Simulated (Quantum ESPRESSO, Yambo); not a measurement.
Two runs on BN (Qingsongite).

It takes space group F-43m (No. 216, cubic). Conventional cell: a = 3.615 Å, b = 3.615 Å, c = 3.615 Å, α = 90.00°, β = 90.00°, γ = 90.00°. Nearest to B lie 4 N at 1.57 Å. Nearest to N lie 4 B at 1.57 Å. Farther neighbours and most contacts between anions are not listed.

```
B N
1.0
     0.00000    1.80750    1.80750
     1.80750    0.00000    1.80750
     1.80750    1.80750    0.00000
B N
1 1
Direct
  0.00000 0.00000 0.00000
  0.25000 0.25000 0.25000
```

The cell and positions come from the Crystallography Open Database and are kept as given unless a step says otherwise.

The first (Yambo, G0W0 on PBE, norm-conserving files, 6×6×6 mesh, 53 bands, screening to 210.9 eV, Godby-Needs plasmon pole) moved the gap on the mesh from 4.53 eV to 5.95 eV.

**Question.** What gap does the second give (Yambo, evGW0 on PBE, norm-conserving files, 6×6×6 mesh, 53 bands, screening to 210.9 eV, Godby-Needs plasmon pole, carried to self-consistency)?

6.13 eV, that is +0.18 eV from the first. Updating the levels in G widens the gap a little.

The 6×6×6 mesh is coarse for this cell, which bears on the long-range parts of exchange and screening.

Wall times in the study that this comes from, which may hold more runs than are used here (PBE, BN, 2 atoms, cutoff 72 Ry), all on 4 MPI ranks of Arm Neoverse V1, shared host:

| program | run | k-mesh | bands | wall time |
| --- | --- | --- | --- | --- |
| Quantum ESPRESSO's pw.x | SCF | 10×10×10 | – | 2.3 s |
| Quantum ESPRESSO's pw.x | states at fixed density | 6×6×6 | 53 | 2 s |

Each time is that of one step. Some steps read the files of earlier runs, which need not all be listed here.

[Paths, hosts, dates, memory and timing lines, banners, echoed tables and standing remarks are left out of the program output.]

[Logs are printed without paths, hosts, clocks, repeated set-up lines and the standing remarks that a program may print on its own settings, such as how far it seeks lower states.]

[Runs of the session that timed out or met a known fault of the program may be left out.]

[Hosts, paths, dates, database ids (printed as entryN), source tags and the programs' standing remarks are cut or masked in the printed files.]

[This study's Quantum ESPRESSO runs used version 7.5.]
